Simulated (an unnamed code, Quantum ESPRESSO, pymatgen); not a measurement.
# Which functional reproduces the cell of FeAs2 (Lollingite)?

The experiment: a structure determination of FeAs2 (Lollingite) (Acta Chemica Scandinavica A 28 996 1974; from the Crystallography Open Database) gives coordinates of symmetry Pnnm and, in the standard setting, a = 5.3012 Å, b = 5.9858 Å, c = 2.8822 Å; the temperature isn't stated. Of 1 other database entry left by a screen for date, conditions and known doubts (one for each paper, copies merged, outliers from papers on other subjects dropped), 1 agrees within 0.3 % on the edges; its volume differs by -0.1 %. The paper may order the axes otherwise. The runs start from another database entry of the same phase, not among these (a = 5.2684 Å, b = 5.9631 Å, c = 2.9007 Å). The calculations give a static lattice, without the thermal and zero-point expansion that the measured cell holds, so a cell somewhat smaller than measured can be the better one. How near does each level of theory come, and at what cost?

Main program and level: unnamed code; plane-wave DFT, scalar-relativistic, without spin-orbit coupling; levels PBEsol, LDA, r2SCAN and r2SCAN+rVV10, program as each step says.

Most raw output is cut from this account.

In doubt: warnings of the run leave room for a lower electronic state (step 5), so energies may not be the lowest and differences between runs may mislead.

**1. Starting point**

It takes space group Pnnm (No. 58, orthorhombic). The conventional cell has a = 5.268 Å, b = 5.963 Å, c = 2.901 Å, α = 90.00°, β = 90.00°, γ = 90.00°. Nearest to Fe lie 6 As at 2.36 to 2.38 Å. Nearest to As lie 3 Fe at 2.36 to 2.38 Å and 1 As at 2.47 Å. Farther neighbours are not listed.

**2. PBEsol, the base run**

PBEsol is the base level; it sets the cell against which the other runs are read. The cutoff is 420 eV.

The input, input.yaml:

```yaml
crystal:
  lattice:
    - [5.2684, 0.0, 0.0]
    - [0.0, 5.9631, 0.0]
    - [0.0, 0.0, 2.9007]
  atoms:
    - { symbol: Fe, position: [0.0, 0.0, 0.0], spin: 3.0 }
    - { symbol: Fe, position: [0.5, 0.5, 0.5], spin: 3.0 }
    - { symbol: As, position: [0.1766, 0.3638, 0.0] }
    - { symbol: As, position: [0.8234, 0.6362, 0.0] }
    - { symbol: As, position: [0.6766, 0.1362, 0.5] }
    - { symbol: As, position: [0.3234, 0.8638, 0.5] }
magnetization:
  spin_polarized: true
kpoints:
  mp_grid: { grid: [6, 6, 11] }
scf:
  occupations: { method: fermi_dirac, width: 0.05 }
hamiltonian:
  xc: pbesol
  pseudopotentials: { kind: paw, paw: { folder: soft_1 }, xc_functional: pbe }
relax:
  f_tol: 0.01
  max_steps: 60
  cell: { stress_tol: 0.02 }
output:
  forces: true
  stress: true
  write_density: true
  write_potential: true
  elf: true
  volumetric_format: npy
```

Launch:

```
dft run input.yaml --threads 4 --pin off --max-ram 10240MiB --backend cpu --events-out ev --progress --plain --runs-dir out
```

It took 2.4 min on 4 threads of Arm Neoverse V1, shared host; peak memory 0.98 GiB.

The PAW files were generated with PBE; the program regenerates their frozen core and local potential for this functional.

The steps of the relaxation:

```csv
step,energy less that of the first step (eV),largest force component (eV/Å),pressure (GPa),volume (Å³)
1,0.0000,0.3106,-4.95,91.13
2,-0.0665,0.1617,-0.20,87.88
3,-0.0765,0.0351,0.20,87.85
4,-0.0785,0.0128,-0.06,87.99
5,-0.0785,0.0025,0.00,87.96
6*,-0.0771,0.0025,-0.01,87.96
```

Relaxation steps marked * repeat the geometry before them on a plane-wave basis chosen anew for their cell, so energy and pressure can jump there.

Forces are held to the 8 operations that the run works with; a distortion that breaks them can't arise in this run.

```csv
"conventional cell, symmetrised",before,after,change
a (Å),5.268,5.243,-0.5 %
b (Å),5.963,5.906,-1.0 %
c (Å),2.901,2.841,-2.1 %
volume (Å³/atom),15.19,14.66,-3.5 %
```

The atoms that moved most (Å, as changes of fractional coordinates times the final cell):

```csv
atom,dx,dy,dz,length
As4,-0.014,0.020,0.000,0.025
As5,0.014,0.020,0.000,0.025
As6,-0.014,-0.020,0.000,0.025
As3,0.014,-0.020,0.000,0.025
```

The relaxed structure:

```
Fe As
1.0
     5.24349    0.00000    0.00000
     0.00000    5.90561    0.00000
     0.00000    0.00000    2.84062
Fe As
2 4
Direct
  0.00000 0.00000 0.00000
  0.50000 0.50000 0.50000
  0.17928 0.36038 0.00000
  0.82072 0.63962 0.00000
  0.67928 0.13962 0.50000
  0.32072 0.86038 0.50000
```

Conventional cell: a = 5.2435 Å (-1.09 %), b = 5.9056 Å (-1.34 %), c = 2.8406 Å (-1.44 %); volume 14.660 Å³ an atom; the starting moments died out.

PBEsol: volume error -3.8 %.

Valence density in the ab plane at fractional z = 0.000, with atoms of Fe and As within 0.2 Å of it. It is the smooth field of the valence electrons, not physical close to the nuclei.

Values in e/Å³, 15 rows by 14 columns, each cell a mean:
```
18  6  1  0  0  0  0  0  0  0  0  0  2 12
 3  1  0  0  0  0  0  0  0  0  0  0  1  2
 0  0  0  0  0  0  0  0  0  0  0  1  1  1
 0  0  0  0  0  0  0  0  0  0  1  2  2  1
 0  0  0  0  0  0  0  0  0  1  5 22 14  2
 0  0  0  0  0  0  0  0  0  1  8 31 20  2
 0  0  0  0  0  0  0  0  0  1  2  5  3  1
 1  1  1  1  1  0  0  0  0  0  0  1  1  1
 1  4 16 10  2  0  0  0  0  0  0  0  0  0
 1  8 35 22  3  0  0  0  0  0  0  0  0  0
 1  2  8  5  1  0  0  0  0  0  0  0  0  0
 0  1  1  1  0  0  0  0  0  0  0  0  0  0
 1  1  0  0  0  0  0  0  0  0  0  0  0  1
 8  3  1  0  0  0  0  0  0  0  0  0  1  6
27  9  1  0  0  0  0  0  0  0  0  0  3 18
```
Columns run along a (5.2 Å), rows up along b (5.9 Å). Atoms in or near the plane, at fractional coordinates: Fe at (0.00, 0.00), As at (0.18, 0.36), As at (0.82, 0.64).

Electrostatic potential energy in the ab plane at fractional z = 0.000, with atoms of Fe and As within 0.2 Å of it. With pseudopotentials it is smooth inside the atoms' cores, unlike the true potential.

Ten even steps from '_' (-32 eV) to '@' (26 eV), each cell a mean:
```
____++##%%%%%%%%%%%%%%##::__
::==########%%%%%%%%%%##**::
####%%%%%%%%%%%%%%%%##****##
##%%%%%%%%%%%%%%%%**++++++++
**%%%%%%%%%%%%%%##++##@@@@++
**%%%%%%%%%%%%%%##++##@@@@++
########%%%%%%%%##**++##**++
**++++++**##%%%%%%##**++++##
++**@@%%++**%%%%%%%%%%%%%%##
++%%@@@@++**%%%%%%%%%%%%%%##
++++%%##++##%%%%%%%%%%%%%%%%
##++++++**%%%%%%%%%%%%%%%%%%
++**####%%%%%%%%%%####%%##**
__..**%%%%%%%%%%%%%%%%##==__
____==##%%%%%%%%%%%%%%**..__
```
Columns run along a (5.2 Å; values clipped at the 3rd and 97th percentile), rows up along b (5.9 Å). Atoms in or near the plane, at fractional coordinates: Fe at (0.00, 0.00), As at (0.18, 0.36), As at (0.82, 0.64).

**3. LDA**

The local density approximation comes next; it usually gives cells that are too small.

input.yaml, as its differences from that of step 2:

```diff
@@ -19,3 +19,3 @@
 hamiltonian:
-  xc: pbesol
+  xc: lda
   pseudopotentials: { kind: paw, paw: { folder: soft_1 }, xc_functional: pbe }
@@ -28,5 +28 @@
   stress: true
-  write_density: true
-  write_potential: true
-  elf: true
-  volumetric_format: npy
```

The job ended after 2.1 min (4 threads; peak memory 0.97 GiB).

Conventional cell: a = 5.2025 Å (-1.86 %), b = 5.8574 Å (-2.15 %), c = 2.8222 Å (-2.08 %); volume 14.334 Å³ an atom; the starting moments died out.

LDA: volume error -6.0 %, against -3.8 % for PBEsol; the edges move by 0.82 % at most.

**4. r2SCAN**

The meta-GGA r2SCAN adds the kinetic-energy density and is more flexible than a GGA; it wants a higher cutoff. The cutoff is 500 eV.

input.yaml, as its differences from that of step 3:

```diff
@@ -19,4 +19,4 @@
 hamiltonian:
-  xc: lda
-  pseudopotentials: { kind: paw, paw: { folder: soft_1 }, xc_functional: pbe }
+  xc: r2scan
+  pseudopotentials: { kind: paw, paw: { folder: soft_1 } }
 relax:
```

The job ended after 5.9 min (4 threads; peak memory 1.6 GiB; 23 min of CPU time).

The PAW files were generated with PBE; the program regenerates their frozen core for this functional.

Conventional cell: a = 5.2481 Å (-1.00 %), b = 5.9646 Å (-0.35 %), c = 2.8729 Å (-0.32 %); volume 14.989 Å³ an atom; the starting moments died out.

r2SCAN: volume error -1.7 %, against -3.8 % for PBEsol; the edges move by 1.14 % at most.

**5. r2SCAN+rVV10**

Semilocal functionals miss long-range dispersion, so an attractive term is added, which should shrink the cell. rVV10 is a nonlocal functional of the density, not a sum over atom pairs. The cutoff is 500 eV.

input.yaml, as its differences from that of step 4:

```diff
@@ -21,2 +21,3 @@
   pseudopotentials: { kind: paw, paw: { folder: soft_1 } }
+  dispersion: rvv10
 relax:
```

It took 6.1 min on 4 threads; peak memory 1.4 GiB; 23 min of CPU time.

Conventional cell: a = 5.2312 Å (-1.32 %), b = 5.9857 Å (0.00 %), c = 2.9386 Å (+1.96 %); volume 15.336 Å³ an atom; total moment 2.00 μB a primitive cell.

r2SCAN+rVV10: volume error +0.6 %, against -1.7 % for r2SCAN; the final pressure is +0.01 GPa. The moment changes too, from 0.00 to 2.00 μB, and moment and volume are coupled.

The run may have ended on a magnetic or orbital state above the lowest, so it is left out of the comparison.

**6. All runs together**

```csv
run,Δa (%),Δb (%),Δc (%),ΔV (%),largest atom shift from the start (Å),wall time
PBEsol,-1.09,-1.34,-1.44,-3.8,0.025,2.4 min
LDA,-1.86,-2.15,-2.08,-6.0,0.026,2.1 min
r2SCAN,-1.00,-0.35,-0.32,-1.7,0.011,5.9 min
```

Shifts are changes of fractional coordinates times the final cell. The unnamed code times are on 4 threads of Arm Neoverse V1, shared host.

**7. Summary of results**

```yaml
measured_volume: 15.243 Å³ an atom
range_over_the_levels_shown_base_settings: -6.0 to -1.7 %
a_r2scan: 5.2481 Å (measured 5.3012 Å)
b_r2scan: 5.9646 Å (measured 5.9858 Å)
c_r2scan: 2.8729 Å (measured 2.8822 Å)
```

Among the levels shown here at base settings, nearest the measured volume is r2SCAN (-1.7 %) and furthest LDA (-6.0 %). Thermal and zero-point motion add to the measured volume, from a few tenths of a percent in stiff or open networks to a few percent in soft salts, soft metals and crystals of the lightest elements, and a static lattice lacks it, so the fair target lies somewhat below the measured value, by an amount that wasn't calculated. The order among levels that lie close together is therefore not settled, and convergence was looked at for the base level at most. PBEsol adds 2.1 points of volume to LDA, and both lie below the measurement. Among the unnamed-code levels shown, wall times run from 2.1 min (LDA) to 5.9 min (r2SCAN); they depend on the number of relaxation steps and on a shared host as well as on the functional. The series held 18 more runs that this account leaves out, of which 6 used unsound settings on purpose and 4 others didn't finish. A further level at base settings is among them, so «nearest», «furthest» and the ranges hold for the levels shown alone.

[Logs are printed without paths, hosts, clocks, repeated set-up lines and the standing remarks that a program may print on its own settings, such as how far it seeks lower states.]

[Hosts, paths, dates, database ids (printed as entryN), source tags and the programs' standing remarks are cut or masked in the printed files.]

[Quantum ESPRESSO's closing line is left out.]

[This study's Quantum ESPRESSO runs used version 7.5.]
